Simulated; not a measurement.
In doubt: masses and optical values from hybrid runs of this build are listed as unsure, which bears on the screening that GW takes from such a start.

CaTiO3 (I4/mcm), computed twice by G0W0.

```
Ca Ti O
1.0
    -2.74920    2.74920    3.89140
     2.74920   -2.74920    3.89140
     2.74920    2.74920   -3.89140
Ca Ti O
2 2 6
Direct
  0.75000 0.25000 0.50000
  0.25000 0.75000 0.50000
  0.00000 0.00000 0.00000
  0.50000 0.50000 0.00000
  0.25000 0.25000 0.00000
  0.75000 0.75000 0.00000
  0.72840 0.22840 0.95680
  0.22840 0.27160 0.50000
  0.27160 0.77160 0.04320
  0.77160 0.72840 0.50000
```

The cell and positions come from the Crystallography Open Database and are kept as given unless a step says otherwise.

The first (start HSE06, 4×4×4 mesh, 699 empty bands, screening to 190 eV, hard PAW files; 1 × NVIDIA H100 80GB HBM3 (shared by 3 runs) with 4 threads of AMD EPYC 7R13 (Zen 3), shared host) gave, on its mesh: starting gap 3.41 eV, G0W0 gap 3.91 eV, RPA ε∞ (mean) 4.36, 3.1 min.

The second gave: starting gap 4.15 eV, G0W0 gap 4.18 eV, RPA ε∞ (mean) 4.05, 3.2 min.

Q: What was changed in the input? Choose among start, files, mesh, bands and cutoff, frequency model or another key.

Changed: start from HSE06 to PBE0. A jump of this size in the start, with ε∞ moving the other way, marks another functional. Other changes could give like numbers; this is the one that was made.

Limits: not at the basis limit.

[Paths, hosts, dates, memory and timing lines, banners, echoed tables and standing remarks are left out of the program output.]

[Logs are printed without paths, hosts, clocks, repeated set-up lines and the standing remarks that a program may print on its own settings, such as how far it seeks lower states.]

[Runs of the session that timed out or met a known fault of the program may be left out.]

[Cells called generated may have been cut or substituted from an entry of the Crystallography Open Database or the Materials Project.]

[Hosts, paths, dates, database ids (printed as entryN), source tags and the programs' standing remarks are cut or masked in the printed files.]
